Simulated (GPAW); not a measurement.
# Optical response of PbSe (Clausthalite)

Wanted: where PbSe (Clausthalite) starts to absorb, how strongly, and its refractive index.

Program: GPAW 26.7.0. Level of theory: DFT, PBE, plane-wave PAW (GPAW data sets), scalar-relativistic, RPA, optical limit. Results are calculated unless marked as measured.

### 1. The structure

The structure is cubic, space group Fm-3m (No. 225). Conventional cell: a = 6.121 Å, b = 6.121 Å, c = 6.121 Å, α = 90.00°, β = 90.00°, γ = 90.00°. Nearest to Pb lie 6 Se at 3.06 Å. Nearest to Se lie 6 Pb at 3.06 Å. Farther neighbours and most contacts between anions are not listed.

Structure file:

```cif
data_structure
_symmetry_space_group_name_H-M 'P 1'
_symmetry_Int_Tables_number 1
_cell_length_a 4.3284
_cell_length_b 4.3284
_cell_length_c 4.3284
_cell_angle_alpha 60.000
_cell_angle_beta 60.000
_cell_angle_gamma 60.000
_cell_volume 57.34
loop_
_atom_site_label
_atom_site_type_symbol
_atom_site_fract_x
_atom_site_fract_y
_atom_site_fract_z
_atom_site_occupancy
Pb1 Pb 0.00000 0.00000 0.00000 1
Se2 Se 0.50000 0.50000 0.50000 1
```

### 2. Ground state

First the ground state: is it a metal or has it a gap?

This step: DFT, PBE, plane-wave PAW (GPAW data sets), scalar-relativistic, ground state (GPAW 26.7.0).

gs.py reads:

```python
from ase import Atoms
from ase.dft.bandgap import bandgap
from gpaw import GPAW, PW, FermiDirac

atoms = Atoms(['Pb', 'Se'],
              cell=[[0.000000000000, 3.060650000000, 3.060650000000],
                    [3.060650000000, 0.000000000000, 3.060650000000],
                    [3.060650000000, 3.060650000000, 0.000000000000]],
              scaled_positions=[[0.000000000000, 0.000000000000, 0.000000000000],
                                [0.500000000000, 0.500000000000, 0.500000000000]],
              pbc=[True, True, True])
atoms.calc = GPAW(mode=PW(500), xc='PBE', kpts={'size': (6, 6, 6), 'gamma': True},
                  occupations=FermiDirac(0.05), maxiter=150, txt='gs.txt')
print('energy (eV)', atoms.get_potential_energy())
print('Fermi level (eV)', atoms.calc.get_fermi_level())
print('valence electrons', atoms.calc.get_number_of_electrons())
print('gap (eV)', bandgap(atoms.calc, output=None)[0])
print('direct gap (eV)', bandgap(atoms.calc, direct=True, output=None)[0])
atoms.calc.write('gs.gpw')
```

The run is started by

```sh
$ OMP_NUM_THREADS=1 python gs.py
```

Numbers of over 12 decimals in the logs are rounded to 6 here.

The program printed:

```text
__  _  _
 | _ |_)|_||  |
 |__||  | ||/\| - 26.7.0

Versions:
  Python: 3.12.14
  ASE:    3.29.0
  Numpy:  2.5.5
  Scipy:  1.18.1
  Libxc:  7.0.0

Input parameters:
  mode=PW(ecut=500.0),
  kpts=MonkhorstPack(size=(6, 6, 6), gamma=True),
  maxiter=150,
  occupations=Occupations(name='fermi-dirac', width=0.05, fixmagmom=False),
  xc=XC(name='PBE')

Diagonalizing LCAO Hamiltonian
Converting LCAO to pw mode

                Se

       Pb

Atoms  # Å, Bohr magnetons
|   | symbol |        x |        y |        z |    initial magnetic moments |
| 0 |     Pb | 0.000000 | 0.000000 | 0.000000 | ( 0.0000,  0.0000,  0.0000) |
| 1 |     Se | 3.060650 | 3.060650 | 3.060650 | ( 0.0000,  0.0000,  0.0000) |

Unit cell  # Å
| periodic |        x |        y |        z |  lengths |    angles |
|      yes | 0.000000 | 3.060650 | 3.060650 | 4.328413 | 60.000000 |
|      yes | 3.060650 | 0.000000 | 3.060650 | 4.328413 | 60.000000 |
|      yes | 3.060650 | 3.060650 | 0.000000 | 4.328413 | 60.000000 |

Number of symmetries: 48
Symmetry operations  # r_c * U_cc + t_c -> r_c
|    | kind |            matrix            |
|  0 |  σ   |  1, 0, 0,  1, 0,-1,  1,-1, 0 |
|  1 |  C2  |  1, 0, 0,  1,-1, 0,  1, 0,-1 |
|  2 |  E   |  1, 0, 0,  0, 1, 0,  0, 0, 1 |
|  3 |  σ   |  1, 0, 0,  0, 0, 1,  0, 1, 0 |
|  4 |  C4  |  1, 0,-1,  1, 0, 0,  1,-1, 0 |
|  5 |  S6  |  1, 0,-1,  1,-1, 0,  1, 0, 0 |
|  6 |  σ   |  1, 0,-1,  0, 1,-1,  0, 0,-1 |
|  7 |  C3  |  1, 0,-1,  0, 0,-1,  0, 1,-1 |
|  8 |  S6  |  1,-1, 0,  1, 0, 0,  1, 0,-1 |
|  9 |  C4  |  1,-1, 0,  1, 0,-1,  1, 0, 0 |
| 10 |  C3  |  1,-1, 0,  0,-1, 1,  0,-1, 0 |
| 11 |  σ   |  1,-1, 0,  0,-1, 0,  0,-1, 1 |
| 12 |  σ   |  0, 1, 0,  1, 0, 0,  0, 0, 1 |
| 13 |  C4  |  0, 1, 0,  0, 1,-1, -1, 1, 0 |
| 14 |  C3  |  0, 1, 0,  0, 0, 1,  1, 0, 0 |
| 15 |  S6  |  0, 1, 0, -1, 1, 0,  0, 1,-1 |
| 16 |  C2  |  0, 1,-1,  1, 0,-1,  0, 0,-1 |
| 17 |  σ   |  0, 1,-1,  0, 1, 0, -1, 1, 0 |
| 18 |  S4  |  0, 1,-1,  0, 0,-1,  1, 0,-1 |
| 19 |  C4  |  0, 1,-1, -1, 1, 0,  0, 1, 0 |
| 20 |  C3  |  0, 0, 1,  1, 0, 0,  0, 1, 0 |
| 21 |  σ   |  0, 0, 1,  0, 1, 0,  1, 0, 0 |
| 22 |  S6  |  0, 0, 1,  0,-1, 1, -1, 0, 1 |
| 23 |  C4  |  0, 0, 1, -1, 0, 1,  0,-1, 1 |
| 24 |  S4  |  0, 0,-1,  1, 0,-1,  0, 1,-1 |
| 25 |  C3  |  0, 0,-1,  0, 1,-1,  1, 0,-1 |
| 26 |  C2  |  0, 0,-1,  0,-1, 0, -1, 0, 0 |
| 27 |  S6  |  0, 0,-1, -1, 0, 0,  0,-1, 0 |
| 28 |  S4  |  0,-1, 1,  1,-1, 0,  0,-1, 0 |
| 29 |  C4  |  0,-1, 1,  0, 0, 1, -1, 0, 1 |
| 30 |  C2  |  0,-1, 1,  0,-1, 0,  1,-1, 0 |
| 31 |  σ   |  0,-1, 1, -1, 0, 1,  0, 0, 1 |
| 32 |  C3  |  0,-1, 0,  1,-1, 0,  0,-1, 1 |
| 33 |  S6  |  0,-1, 0,  0, 0,-1, -1, 0, 0 |
| 34 |  S4  |  0,-1, 0,  0,-1, 1,  1,-1, 0 |
| 35 |  C2  |  0,-1, 0, -1, 0, 0,  0, 0,-1 |
| 36 |  C2  | -1, 1, 0,  0, 1, 0,  0, 1,-1 |
| 37 |  S6  | -1, 1, 0,  0, 1,-1,  0, 1, 0 |
| 38 |  S4  | -1, 1, 0, -1, 0, 1, -1, 0, 0 |
| 39 |  C3  | -1, 1, 0, -1, 0, 0, -1, 0, 1 |
| 40 |  S6  | -1, 0, 1,  0, 0, 1,  0,-1, 1 |
| 41 |  C2  | -1, 0, 1,  0,-1, 1,  0, 0, 1 |
| 42 |  C3  | -1, 0, 1, -1, 1, 0, -1, 0, 0 |
| 43 |  S4  | -1, 0, 1, -1, 0, 0, -1, 1, 0 |
| 44 |  C2  | -1, 0, 0,  0, 0,-1,  0,-1, 0 |
| 45 |  i   | -1, 0, 0,  0,-1, 0,  0, 0,-1 |
| 46 |  σ   | -1, 0, 0, -1, 1, 0, -1, 0, 1 |
| 47 |  C2  | -1, 0, 0, -1, 0, 1, -1, 1, 0 |

BZ-sampling:
  Number of BZ points: 216
  Number of IBZ points: 16

  Monkhorst-Pack size: [6, 6, 6]
  Monkhorst-Pack shift: [0.083333, 0.083333, 0.083333]

K-points  # in reciprocal-cell coordinates
|     |                                coordinates |     weight |
|   0 | (  0.00000000,   0.00000000,   0.00000000) | 0.00462963 |
|   1 | (  0.16666667,   0.16666667,   0.00000000) | 0.02777778 |
|   2 | (  0.16666667,   0.16666667,   0.16666667) | 0.03703704 |
|   3 | (  0.33333333,   0.16666667,   0.16666667) | 0.05555556 |
|   4 | (  0.33333333,   0.33333333,  -0.33333333) | 0.05555556 |
|   5 | (  0.33333333,   0.33333333,   0.00000000) | 0.02777778 |
|   6 | (  0.33333333,   0.33333333,   0.16666667) | 0.11111111 |
|   7 | (  0.33333333,   0.33333333,   0.33333333) | 0.03703704 |
|   8 | (  0.50000000,   0.33333333,  -0.33333333) | 0.11111111 |
|   9 | (  0.50000000,   0.33333333,  -0.16666667) | 0.05555556 |
| ... |                                            |            |
|  15 | (  0.50000000,   0.50000000,   0.50000000) | 0.01851852 |

Plane wave coefficients: 1470
Cutoff: 500.0 eV

Spin-components: 1 (collinear spins)
Bands:           13
Projectors:      11
Spin-degeneracy: 2
Datatype:        complex128

Parallelization:
  kpt:    1
  domain: 1
  band:   1

Density:
  Valence electrons: 20.0
  Components: 1
  Grid points: [24 24 24]
  Charge: 0.0  # |e|

Potential:
  Grid points: [24 24 24]

species:
  Pb:
    name:    Lead
    id:
    Z:       82.0
    valence: 14
    core:    68
    charge:  0.0  # [|e|]
    compensation charges:
      type: gauss
      rc: 0.38  # [Å]
      lmax: 2
    cutoffs:
      filter: 2.36  # [Å]
      core: 2.43  # [Å]
    projectors
    | kind |    occ | energy [eV] | rcut [Å] |
    |   6s |  2.000 |     -11.969 |    1.259 |
    |   6p |  2.000 |      -3.506 |    1.275 |
    |   5d | 10.000 |     -21.211 |    1.217 |
    |    s |        |      15.243 |    1.259 |
    |    p |        |      23.705 |    1.275 |
    |    d |        |       6.001 |    1.217 |

    Using partial waves for Pb as LCAO basis

  Se:
    name:    Selenium
    id:
    Z:       34.0
    valence: 6
    core:    28
    charge:  0.0  # [|e|]
    compensation charges:
      type: gauss
      rc: 0.27  # [Å]
      lmax: 2
    cutoffs:
      filter: 1.77  # [Å]
      core: 2.67  # [Å]
    projectors
    | kind |    occ | energy [eV] | rcut [Å] |
    |   4s |  2.000 |     -17.277 |    0.847 |
    |   4p |  4.000 |      -6.512 |    1.005 |
    |    s |        |       9.935 |    0.847 |
    |    p |        |      20.699 |    1.005 |
    |    d |        |       0.000 |    0.847 |

    Using partial waves for Se as LCAO basis

Reference energy: -633377.995495  # eV

eigensolver:
  PPCG
  Converge bands: occupied
  niter=2

density mixing:
  MSR1-Mixer
  Pratt-step length: 0.05
  Maximum mixing coefficient: 0.75
  Old densities: 10
  SVD Regularization: 0.005
  Good broyden scale: 1.0
  Trust region scale: 1.0
  Backstep threshold: 4.0
  History deletion threshold: 6.0
  Fourier metric: weight=20.0, sigma=0.015

occupation numbers:
  Fermi-Dirac:
    width: 0.0500  # eV

poisson solver:
  ecut: 4000.0  # eV

xc functional:
  name: PBE with 2 nearest neighbor stencil

convergence criteria:
- Maximum [total energy] change in last 3 cyles: 0.0005 eV / valence electron
- Maximum integral of absolute [dens]ity change: 0.0001 electrons / valence electron
- Maximum integral of absolute [eigenst]ate change: 4e-08 eV^2 / valence electron
maximum number of iterations: 150

SCF iterations
|iter     |      energy | eigst |  dens |
|iter:   1||   -8.643599 | -0.09 |       |
|iter:   2||   -8.586563 | -1.85 | -1.23 |
|iter:   3||   -8.394723 | -1.59 | -1.28 |
|iter:   4||   -8.395534 | -3.46 | -1.85 |
|iter:   5||   -8.396303c| -4.26 | -2.27 |
|iter:   6||   -8.396351c| -5.26 | -3.16 |
|iter:   7||   -8.396356c| -6.50 | -3.68 |
|iter:   8||   -8.396356c| -7.45c| -4.33c|

Converged in 8 steps
SCF loop duration: 8.948 s (1.119 s/step)
Energy contributions relative to reference atoms: (reference = -633377.995495)

Energy contributions:
  Kinetic:          19.907246
  Coulomb:         -20.037620
  Zero:             -0.067894
  External:          0.000000
  Xc:               -8.197571
  Entropy:          -0.001035
  Spinorbit:         0.000000
  ----------------------------
  Free energy:      -8.396874
  Extrapolated:     -8.396356

dipole moment: (-25.873335, -25.873335, -25.873335)  # |e|*Ang

Fermi level: 6.261
Eigenvalues  # (at kpt = [0.000, 0.000, 0.000])
| band index |      eig [eV] | occ [0-2] |
|          0 |       -10.722 |     2.000 |
|        ... |               |           |
|          2 |       -10.720 |     2.000 |
|          3 |       -10.720 |     2.000 |
|          4 |       -10.720 |     2.000 |
|          5 |        -7.480 |     2.000 |
|          6 |        -0.129 |     2.000 |
|          7 |         4.213 |     2.000 |
|          8 |         4.213 |     2.000 |
|          9 |         4.213 |     2.000 |
|         10 |        10.792 |     0.000 |
|         11 |        10.792 |     0.000 |
|         12 |        10.792 |     0.000 |

Gap: 0.244 eV
Transition (v -> c):
  (s=0, k=15, n=9, [0.50, 0.50, 0.50]) -> (s=0, k=15, n=10, [0.50, 0.50, 0.50])
No difference between direct/indirect transitions

--- standard output ---
energy (eV) -8.396356
Fermi level (eV) 6.261444
valence electrons 20.0
gap (eV) 0.243829
direct gap (eV) 0.243829
```

Wall time 11 s (1 thread of Arm Neoverse N1, shared host); peak memory 0.14 GiB.

Read-outs, printed or worked out from the files:

| Property | Result |
| --- | --- |
| energy | -8.396 eV |
| Fermi energy | 6.261 eV |
| gap on the k-mesh | 0.2438 eV |
| direct gap on the mesh | 0.2438 eV |
| electrons | 20 |

There is a gap, 0.24 eV on this mesh (points off the mesh can give less), so no carriers' term is needed.

### 3. Bands for the response

At the fixed density, many empty bands are solved on the mesh of the response, since the spectrum sums over them.

This step: DFT, PBE, plane-wave PAW (GPAW data sets), scalar-relativistic, bands at fixed density (GPAW 26.7.0).

nscf.py reads:

```python
from ase.dft.bandgap import bandgap
from gpaw import GPAW, FermiDirac

calc = GPAW('gs.gpw').fixed_density(kpts={'size': (10, 10, 10), 'gamma': True}, nbands=44, convergence={'bands': 38},
                                    occupations=FermiDirac(0.001), txt='nscf.txt')
print('gap (eV)', bandgap(calc, output=None)[0])
print('direct gap (eV)', bandgap(calc, direct=True, output=None)[0])
print('top band over the Fermi level (eV)', min(calc.get_eigenvalues(kpt=k)[37] for k in range(len(calc.get_ibz_k_points()))) - calc.get_fermi_level())
calc.write('full.gpw', mode='all')
```

The run is started by

```sh
$ OMP_NUM_THREADS=1 python nscf.py
```

The program printed:

```text
Diagonalizing LCAO Hamiltonian
Converting LCAO to pw mode
convergence criteria:
- Maximum integral of absolute [eigenst]ate change: 4e-08 eV^2 / valence electron
maximum number of iterations: 150

SCF iterations
|iter     |      energy | eigst |  dens |
|iter:   1||             | +3.64 |       |
|iter:   2||             | +2.22 |       |
|iter:   3||             | +1.35 |       |
|iter:   4||             | +0.47 |       |
|iter:   5||             | -0.23 |       |
|iter:   6||             | -0.96 |       |
|iter:   7||             | -1.63 |       |
|iter:   8||             | -2.37 |       |
|iter:   9||             | -3.10 |       |
|iter:  10||             | -3.82 |       |
|iter:  11||             | -4.45 |       |
|iter:  12||             | -5.08 |       |
|iter:  13||             | -5.63 |       |
|iter:  14||             | -6.11 |       |
|iter:  15||             | -6.55 |       |
|iter:  16||             | -6.98 |       |
|iter:  17||             | -7.36 |       |
|iter:  18||             | -7.74c|       |
SCF steps: 18
  __  _  _
 | _ |_)|_||  |
 |__||  | ||/\| - 26.7.0

Versions:
  Python: 3.12.14
  ASE:    3.29.0
  Numpy:  2.5.5
  Scipy:  1.18.1
  Libxc:  7.0.0

Input parameters:
  mode=PW(ecut=500.0),
  convergence={'bands': 38},
  gpts=array([24, 24, 24]),
  kpts=MonkhorstPack(size=(10, 10, 10), gamma=True),
  maxiter=150,
  nbands=44,
  occupations=Occupations(name='fermi-dirac', width=0.001, fixmagmom=False),
  parallel={},
  xc=XC(name='PBE')

--- standard output ---
gap (eV) 0.243829
direct gap (eV) 0.243829
top band over the Fermi level (eV) 28.691246
```

Wall time 2.6 min (1 thread); peak memory 0.21 GiB.

(Part 1 of 2 ends here.)

[Machine, clock and banner lines and Python warnings are left out of the logs.]

[Logs are printed without paths, hosts, clocks, repeated set-up lines and the standing remarks that a program may print on its own settings, such as how far it seeks lower states.]

[Hosts, paths, dates, database ids (printed as entryN), source tags and the programs' standing remarks are cut or masked in the printed files.]
